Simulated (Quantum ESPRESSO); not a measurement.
# CsH (Fm-3m): interpolated phonons against the q mesh, part 2 of 4

Wanted: the dispersion of CsH (Fm-3m) from q meshes of several sizes.

Quantum ESPRESSO 7.5; DFT LDA, scalar-relativistic, plane waves, PseudoDojo norm-conserving pseudopotentials.

So far. Step 2 (A probe with smearing): A gap of 2.0 eV opens on this mesh, so the crystal is taken as an insulator; the start stands at -1.3 GPa. Step 4 (Ground state): The cell stands at -0.004 GPa, close enough for phonons. The relaxed cell has a = 6.094 Å (conventional setting).

The database entry behind the starting cell differs from later determinations by our own check (0.1 to 0.3 % short, probably kX units), so it need not match the best structure at ambient conditions.

**5. Linear response on the mesh**

Linear response treats each wavevector in the unit cell, with no supercell; the 2×2×2 mesh fixes the range of the force constants to be had.

ph.in reads:

```
phonons
 &inputph
    prefix='x',
    outdir='./tmp',
    fildyn='x.dyn',
    tr2_ph=1.0d-18,
    epsil=.true.,
    ldisp=.true.,
    nq1=2,
    nq2=2,
    nq3=2,
 /
```

On the command line:

```bash
OMP_NUM_THREADS=1 mpirun -n 2 ph.x -nk 2 -in ph.in > ph.out
```

Numbers of over 12 decimals in the logs are rounded to 6 here.

Output:

```text
[banners, grids, parts of the stress and lines that vanish by symmetry left out]
[banner, memory and clock lines left out]
Program PHONON v.7.5

     ./tmp/x.save/

     IMPORTANT: XC functional enforced from input :
     Exchange-correlation= PW
                           (   1   4   0   0   0   0   0)
     Any further DFT definition will be discarded
     Please, verify this is what you really want

     G-vector sticks info

     Reading collected, re-writing distributed wavefunctions in ./tmp/

     Dynamical matrices for ( 2, 2, 2)  uniform grid of q-points
     (   3 q-points):
       N         xq(1)         xq(2)         xq(3)
       1   0.000000000   0.000000000   0.000000000
       2   0.500000000  -0.500000000   0.500000000
       3   0.000000000  -1.000000000   0.000000000

     Number and degeneracy of irreps per q-point
       N         xq(1)         xq(2)         xq(3)   N irreps
       1   0.000000000   0.000000000   0.000000000       2
        3   3
       2   0.500000000  -0.500000000   0.500000000       4
        1   2   1   2
       3   0.000000000  -1.000000000   0.000000000       4
        1   1   2   2

     Calculation of q =    0.0000000   0.0000000   0.0000000

     phonons

     bravais-lattice index     =            2
     lattice parameter (alat)  =      11.5165  a.u.
     unit-cell volume          =     381.8597 (a.u.)^3
     number of atoms/cell      =            2
     number of atomic types    =            2
     kinetic-energy cut-off    =      74.0000  Ry
     charge density cut-off    =     296.0000  Ry
     convergence threshold     =      1.0E-18
     beta                      =       0.7000
     number of iterations used =            4
     Exchange-correlation= PW
                           (   1   4   0   0   0   0   0)

     celldm(1)=   11.51652  celldm(2)=    0.00000  celldm(3)=    0.00000
     celldm(4)=    0.00000  celldm(5)=    0.00000  celldm(6)=    0.00000

     crystal axes: (cart. coord. in units of alat)
               a(1) = ( -0.5000  0.0000  0.5000 )
               a(2) = (  0.0000  0.5000  0.5000 )
               a(3) = ( -0.5000  0.5000  0.0000 )

     reciprocal axes: (cart. coord. in units 2 pi/alat)
               b(1) = ( -1.0000 -1.0000  1.0000 )
               b(2) = (  1.0000  1.0000  1.0000 )
               b(3) = ( -1.0000  1.0000 -1.0000 )

     Atoms inside the unit cell:

     Cartesian axes

     site n.  atom      mass           positions (alat units)
        1  Cs    132.9055   tau(    1) = (    0.00000    0.00000    0.00000  )
        2  H       1.0080   tau(    2) = (   -0.50000    0.50000    0.50000  )

     Computing dynamical matrix for
                    q = (   0.0000000   0.0000000   0.0000000 )

     49 Sym.Ops. (with q -> -q+G )

     G cutoff =  994.4307  (  32743 G-vectors)     FFT grid: ( 45, 45, 45)
     number of k points=    16

     PseudoPot. # 1 for Cs read from file:
     ./pseudo/Cs.upf
     Pseudo is Norm-conserving + core correction, Zval =  9.0

     PseudoPot. # 2 for H  read from file:
     ./pseudo/H.upf
     Pseudo is Norm-conserving, Zval =  1.0

     Mode symmetry, O_h (m-3m)  point group:

     Electric field:
     Dielectric constant
     Born effective charges in two ways

     Atomic displacements:
     There are    2 irreducible representations

     Representation     1      3 modes -  To be done

     Representation     2      3 modes -  To be done

     Alpha used in Ewald sum =   2.8000

     Electric Fields Calculation

      thresh= 1.000E-02 alpha_mix =  0.700 |ddv_scf|^2 =  3.689E-08

      [... iterations left out ...]
      thresh= 2.173E-10 alpha_mix =  0.700 |ddv_scf|^2 =  2.469E-19

     End of electric fields calculation

          Dielectric constant in cartesian axis

          (       3.644742191       0.000000000      -0.000000000 )
          (       0.000000000       3.644742191      -0.000000000 )
          (       0.000000000      -0.000000000       3.644742191 )

          Effective charges (d Force / dE) in cartesian axis without acoustic sum rule applied (asr)

           atom    1  Cs    Mean Z*:        1.15462
      Ex  (        1.15462       -0.00000       -0.00000 )
      Ey  (       -0.00000        1.15462       -0.00000 )
      Ez  (       -0.00000        0.00000        1.15462 )
           atom    2  H     Mean Z*:       -1.15900
      Ex  (       -1.15900       -0.00000        0.00000 )
      Ey  (       -0.00000       -1.15900       -0.00000 )
      Ez  (        0.00000       -0.00000       -1.15900 )

          Effective charges Sum: Mean:       -0.00437
             -0.00437       -0.00000       -0.00000
             -0.00000       -0.00437       -0.00000
             -0.00000       -0.00000       -0.00437

          Effective charges (d Force / dE) in cartesian axis with asr applied:
           atom    1  Cs    Mean Z*:        1.15681
      E*x (        1.15681       -0.00000       -0.00000 )
      E*y (        0.00000        1.15681       -0.00000 )
      E*z (       -0.00000        0.00000        1.15681 )
           atom    2  H     Mean Z*:       -1.15681
      E*x (       -1.15681        0.00000        0.00000 )
      E*y (       -0.00000       -1.15681        0.00000 )
      E*z (        0.00000       -0.00000       -1.15681 )

     Representation #   1 modes #   1   2   3

     Self-consistent Calculation

      thresh= 1.000E-02 alpha_mix =  0.700 |ddv_scf|^2 =  3.339E-09

      [... iterations left out ...]
      thresh= 2.061E-10 alpha_mix =  0.700 |ddv_scf|^2 =  4.212E-20

     End of self-consistent calculation

     Convergence has been achieved

     Representation #   2 modes #   4   5   6

     Self-consistent Calculation

      thresh= 1.000E-02 alpha_mix =  0.700 |ddv_scf|^2 =  1.135E-07

      [... iterations left out ...]
      thresh= 4.660E-10 alpha_mix =  0.700 |ddv_scf|^2 =  2.351E-19

     End of self-consistent calculation

     Convergence has been achieved

     Number of q in the star =    1
     List of q in the star:
          1   0.000000000   0.000000000   0.000000000

          Dielectric constant in cartesian axis

          (       3.644742191       0.000000000      -0.000000000 )
          (       0.000000000       3.644742191      -0.000000000 )
          (       0.000000000      -0.000000000       3.644742191 )

          Effective charges (d Force / dE) in cartesian axis without acoustic sum rule applied (asr)

           atom    1  Cs    Mean Z*:        1.15462
      Ex  (        1.15462       -0.00000       -0.00000 )
      Ey  (       -0.00000        1.15462       -0.00000 )
      Ez  (       -0.00000        0.00000        1.15462 )
           atom    2  H     Mean Z*:       -1.15900
      Ex  (       -1.15900       -0.00000        0.00000 )
      Ey  (       -0.00000       -1.15900       -0.00000 )
      Ez  (        0.00000       -0.00000       -1.15900 )

          Effective charges Sum: Mean:       -0.00437
             -0.00437       -0.00000       -0.00000
             -0.00000       -0.00437       -0.00000
             -0.00000       -0.00000       -0.00437

          Effective charges (d Force / dE) in cartesian axis with asr applied:
           atom    1  Cs    Mean Z*:        1.15681
      E*x (        1.15681       -0.00000       -0.00000 )
      E*y (        0.00000        1.15681       -0.00000 )
      E*z (       -0.00000        0.00000        1.15681 )
           atom    2  H     Mean Z*:       -1.15681
      E*x (       -1.15681        0.00000        0.00000 )
      E*y (       -0.00000       -1.15681        0.00000 )
      E*z (        0.00000       -0.00000       -1.15681 )

          Effective charges (d P / du) in cartesian axis

           atom      1Cs
      Px  (        1.15463        0.00000        0.00000 )
      Py  (        0.00000        1.15463       -0.00000 )
      Pz  (        0.00000       -0.00000        1.15463 )
           atom      2H
      Px  (       -1.15900       -0.00000       -0.00000 )
      Py  (       -0.00000       -1.15900        0.00000 )
      Pz  (       -0.00000        0.00000       -1.15900 )

     Diagonalizing the dynamical matrix

     q = (    0.000000000   0.000000000   0.000000000 )

 **************************************************************************
     freq (    1) =       0.026553 [THz] =       0.885713 [cm-1]
     freq (    2) =       0.026553 [THz] =       0.885713 [cm-1]
     freq (    3) =       0.026553 [THz] =       0.885713 [cm-1]
     freq (    4) =      13.556892 [THz] =     452.209234 [cm-1]
     freq (    5) =      13.556892 [THz] =     452.209234 [cm-1]
     freq (    6) =      13.556892 [THz] =     452.209234 [cm-1]
 **************************************************************************

     Mode symmetry, O_h (m-3m)  point group:

     freq (   1-   3) =          0.9  [cm-1]   --> T_1u G_15  G_4- I
     freq (   4-   6) =        452.2  [cm-1]   --> T_1u G_15  G_4- I

     Calculation of q =    0.5000000  -0.5000000   0.5000000
     [... set-up and bands at k+q left out ...]

     Mode symmetry, D_3d (-3m)  point group:

     Atomic displacements:
     There are    4 irreducible representations

     Representation     1      1 modes -  To be done

     Representation     2      2 modes -  To be done

     Representation     3      1 modes -  To be done

     Representation     4      2 modes -  To be done

     Message from routine init_vloc:
     Interpolation table for Vloc re-allocated

     Alpha used in Ewald sum =   2.8000

     Representation #   1 mode #   1

     Self-consistent Calculation

      thresh= 1.000E-02 alpha_mix =  0.700 |ddv_scf|^2 =  7.298E-07

      [... iterations left out ...]
      thresh= 2.317E-09 alpha_mix =  0.700 |ddv_scf|^2 =  4.060E-19

     End of self-consistent calculation

     Convergence has been achieved

     Representation #   2 modes #   2   3

     Self-consistent Calculation

[...]
[... iterations left out ...]
[...]
End of self-consistent calculation

     Convergence has been achieved

     Representation #   3 mode #   4

     Self-consistent Calculation

[...]
[... iterations left out ...]
[...]
End of self-consistent calculation

     Convergence has been achieved

     Representation #   4 modes #   5   6

     Self-consistent Calculation

[...]
[... iterations left out ...]
[...]
End of self-consistent calculation

     Convergence has been achieved

     Number of q in the star =    4
     List of q in the star:
          1   0.500000000  -0.500000000   0.500000000
          2   0.500000000   0.500000000  -0.500000000
          3  -0.500000000  -0.500000000  -0.500000000
          4   0.500000000  -0.500000000  -0.500000000

     Diagonalizing the dynamical matrix

     q = (    0.500000000  -0.500000000   0.500000000 )

 **************************************************************************
     freq (    1) =       1.253410 [THz] =      41.809263 [cm-1]
     freq (    2) =       1.253410 [THz] =      41.809263 [cm-1]
     freq (    3) =       1.920988 [THz] =      64.077254 [cm-1]
     freq (    4) =      17.007828 [THz] =     567.320080 [cm-1]
     freq (    5) =      17.007828 [THz] =     567.320080 [cm-1]
     freq (    6) =      22.175961 [THz] =     739.710447 [cm-1]
 **************************************************************************

     Mode symmetry, D_3d (-3m)  point group:

     freq (   1-   2) =         41.8  [cm-1]   --> E_u  L_3'
     freq (   3-   3) =         64.1  [cm-1]   --> A_2u L_2'
     freq (   4-   5) =        567.3  [cm-1]   --> E_g  L_3
     freq (   6-   6) =        739.7  [cm-1]   --> A_1g L_1

     Calculation of q =    0.0000000  -1.0000000   0.0000000
     [... set-up and bands at k+q left out ...]

     Mode symmetry, D_4h(4/mmm) point group:

     Atomic displacements:
     There are    4 irreducible representations

     Representation     1      1 modes -  To be done

     Representation     2      1 modes -  To be done

     Representation     3      2 modes -  To be done

     Representation     4      2 modes -  To be done

     Alpha used in Ewald sum =   2.8000

     Representation #   1 mode #   1

     Self-consistent Calculation

[...]
[... iterations left out ...]
[...]
End of self-consistent calculation

     Convergence has been achieved

     Representation #   2 mode #   2

     Self-consistent Calculation

[...]
[... iterations left out ...]
[...]
End of self-consistent calculation

     Convergence has been achieved

     Representation #   3 modes #   3   4

     Self-consistent Calculation

      thresh= 1.000E-02 alpha_mix =  0.700 |ddv_scf|^2 =  1.778E-08

      [... iterations left out ...]
      thresh= 2.879E-10 alpha_mix =  0.700 |ddv_scf|^2 =  1.071E-19

     End of self-consistent calculation

     Convergence has been achieved

     Representation #   4 modes #   5   6

     Self-consistent Calculation

      thresh= 1.000E-02 alpha_mix =  0.700 |ddv_scf|^2 =  6.275E-07

      [... iterations left out ...]
      thresh= 1.094E-10 alpha_mix =  0.700 |ddv_scf|^2 =  2.668E-20

     End of self-consistent calculation

     Convergence has been achieved

     Number of q in the star =    3
     List of q in the star:
          1   0.000000000  -1.000000000   0.000000000
          2  -1.000000000   0.000000000   0.000000000
          3   0.000000000   0.000000000   1.000000000

     Diagonalizing the dynamical matrix

     q = (    0.000000000  -1.000000000   0.000000000 )

 **************************************************************************
     freq (    1) =       0.821379 [THz] =      27.398267 [cm-1]
     freq (    2) =       0.821379 [THz] =      27.398267 [cm-1]
     freq (    3) =       1.716097 [THz] =      57.242841 [cm-1]
     freq (    4) =      14.140787 [THz] =     471.685878 [cm-1]
     freq (    5) =      14.140787 [THz] =     471.685878 [cm-1]
     freq (    6) =      15.557643 [THz] =     518.947098 [cm-1]
 **************************************************************************

     Mode symmetry, D_4h(4/mmm) point group:

     freq (   1-   2) =         27.4  [cm-1]   --> E_u  X_5' M_5'
     freq (   3-   3) =         57.2  [cm-1]   --> A_2u X_4' M_4'
     freq (   4-   5) =        471.7  [cm-1]   --> E_u  X_5' M_5'
     freq (   6-   6) =        518.9  [cm-1]   --> A_2u X_4' M_4'
```

Wall time 5.7 min (2 MPI ranks of Intel Xeon Platinum 8559C (Emerald Rapids), shared host); 8.6 min of CPU time.

Read from the output:

```
miss of the charge sum rule                                        : 0.004380 e
largest acoustic frequency at the zone centre before the sum rule  : 0.89 cm⁻¹
highest optical zone-centre mode (no LO-TO term)                   : 452.2 cm⁻¹
lowest optical zone-centre mode                                    : 452.2 cm⁻¹
mean high-frequency dielectric constant                            : 3.645
largest Born charge in size (third of the trace)                   : 1.159 e
lowest mode on the q mesh (acoustic ones at the zone centre apart) : 27.4 cm⁻¹
```

Frequencies (cm⁻¹) at each irreducible wavevector; negative means imaginary. Frequencies by wavevector:

```csv
q (fractions),star,mode 1,mode 2,mode 3,mode 4,mode 5,mode 6
0 0 0,1,0.89,0.89,0.89,452.2,452.2,452.2
0 0 -0.5,4,41.81,41.81,64.08,567.3,567.3,739.7
0 -0.5 -0.5,3,27.4,27.4,57.24,471.7,471.7,519
```

Born charge (rows field, columns displacement), before the sum rule (e), principal values of the symmetric part by kind of site:

```csv
atom,atoms with these values,low,middle,high,mean
Cs1,1,1.15,1.15,1.15,1.15
H2,1,-1.16,-1.16,-1.16,-1.16
```

In full for Cs1:

```
1.15 0.00 0.00
0.00 1.15 0.00
0.00 0.00 1.15
```

High-frequency dielectric tensor:

```
3.64 0.00 0.00
0.00 3.64 0.00
0.00 0.00 3.64
```

The acoustic modes at Γ come out as far as 0.9 cm⁻¹ from zero, where they should vanish, a small numerical error; the Born charges miss their sum rule by 0.0044 e, which is good.

**6. Fourier transform to real space**

The dynamical matrices of the mesh are Fourier-transformed to force constants in real space, after the long-range dipole part is taken out.

q2r.in reads:

```
 &input
    fildyn='x.dyn',
    zasr='simple',
    flfrc='x.fc',
 /
```

On the command line:

```bash
q2r.x < q2r.in > q2r.out
```

Output:

```text
[banners, grids, parts of the stress and lines that vanish by symmetry left out]
[banner, memory and clock lines left out]
Program Q2R v.7.5

  reading grid info from file x.dyn0

  reading force constants from file x.dyn1
 macroscopic fields = T
   3.64474   0.00000   0.00000
   0.00000   3.64474  -0.00000
[...]
na=            1
[...]
na=            2
[...]
-0.00000  -1.15900  -0.00000
   0.00000  -0.00000  -1.15900
  alpha Ewald:    3.359563
  nqs=            1
 q=   0.00000000  0.00000000  0.00000000
  reading force constants from file x.dyn2
  alpha Ewald:    3.359563
  nqs=            4
 q=   0.50000000 -0.50000000  0.50000000
[...]
reading force constants from file x.dyn3
  alpha Ewald:    3.359563
  nqs=            3
[...]
q=  -1.00000000  0.00000000  0.00000000
 q=   0.00000000  0.00000000  1.00000000

      q-space grid ok, #points =    8

      fft-check success (sum of imaginary terms < 10^-12)
```

Elapsed: 1.1 s, on 1 thread.

**7. Interpolated phonon bands**

From the force constants any wavevector is cheap; points of the mesh come back as solved, but for the sum rule and, in polar crystals, the LO-TO term at Γ; the rest is interpolation.

matdyn.in reads:

```
 &input
    asr='simple',
    flfrc='x.fc',
    flfrq='x.freq',
    flvec='x.modes',
    q_in_band_form=.true.,
    q_in_cryst_coord=.true.,
 /
8
  0.0000000   0.0000000   0.0000000  12  ! GAMMA
  0.0000000   0.5000000   0.5000000  12  ! X
 -0.0000000   0.6250000   0.3750000   1  ! U
 -0.3750000   0.3750000  -0.0000000  12  ! K
  0.0000000   0.0000000   0.0000000  12  ! GAMMA
 -0.0000000   0.5000000  -0.0000000  12  ! L
 -0.2500000   0.5000000   0.2500000  12  ! W
  0.0000000   0.5000000   0.5000000   1  ! X
```

On the command line:

```bash
matdyn.x -in matdyn.in > matdyn.out
```

Output:

```text
[banner, memory and clock lines left out]
Program MATDYN v.7.5

 mass for atomic type   1 not given; uses mass from file x.fc
 mass for atomic type   2 not given; uses mass from file x.fc
```

It took 1 s on 1 thread.

Numbers from this step:

```yaml
lowest_frequency_on_the_path: 0 cm⁻¹
```

Matdyn.x, sum rule simple. The phonon branches at the labelled points (cm⁻¹):

```csv
point,branch 1,branch 2,branch 3,branch 4,branch 5,branch 6
Γ,0,0,0,452,452,724
halfway,24,24,57,510,510,666
X,27,27,57,472,472,519
halfway,31,36,56,480,498,527
U,37,49,51,500,545,559
jump to K,37,49,51,500,545,559
halfway,30,40,53,512,543,708
Γ,0,0,0,452,452,724
halfway,33,33,46,513,513,732
L,42,42,64,567,567,740
halfway,42,45,58,535,553,656
W,45,45,48,532,534,534
halfway,34,40,54,499,503,531
X,27,27,57,472,472,519
```

The phonon branches as a text plot (rows in cm⁻¹):

```
    724 |****                    ********************
    693 |    **                **                    *
    663 |      *             **                       *
    632 |       *           *
    601 |        *        **                           *
    570 |         *         ****                ******  **
    539 |          **  *****  * **           ***     **********
    509 |    *****   ** ****** ****        **          ***  *****
    478 |  **     *******         ***    **                   ***
    447 |**                          ****
    416 |
    385 |
    354 |
    324 |
    293 |
    262 |
    231 |
    200 |
    170 |
    139 |
    108 |
     77 |        **                             *****
     46 |   *****  *****************      ***********************
     15 |***************        ************                   **
         Γ           X  U|K            Γ         L        W     X
```

All branches are real along the path.

(Part 2 of 4 ends here.)

[Host names and launcher messages were left out of these logs when they were recorded.]

[Logs are printed without paths, hosts, clocks, repeated set-up lines and the standing remarks that a program may print on its own settings, such as how far it seeks lower states.]

[Hosts, paths, dates, database ids (printed as entryN), source tags and the programs' standing remarks are cut or masked in the printed files.]
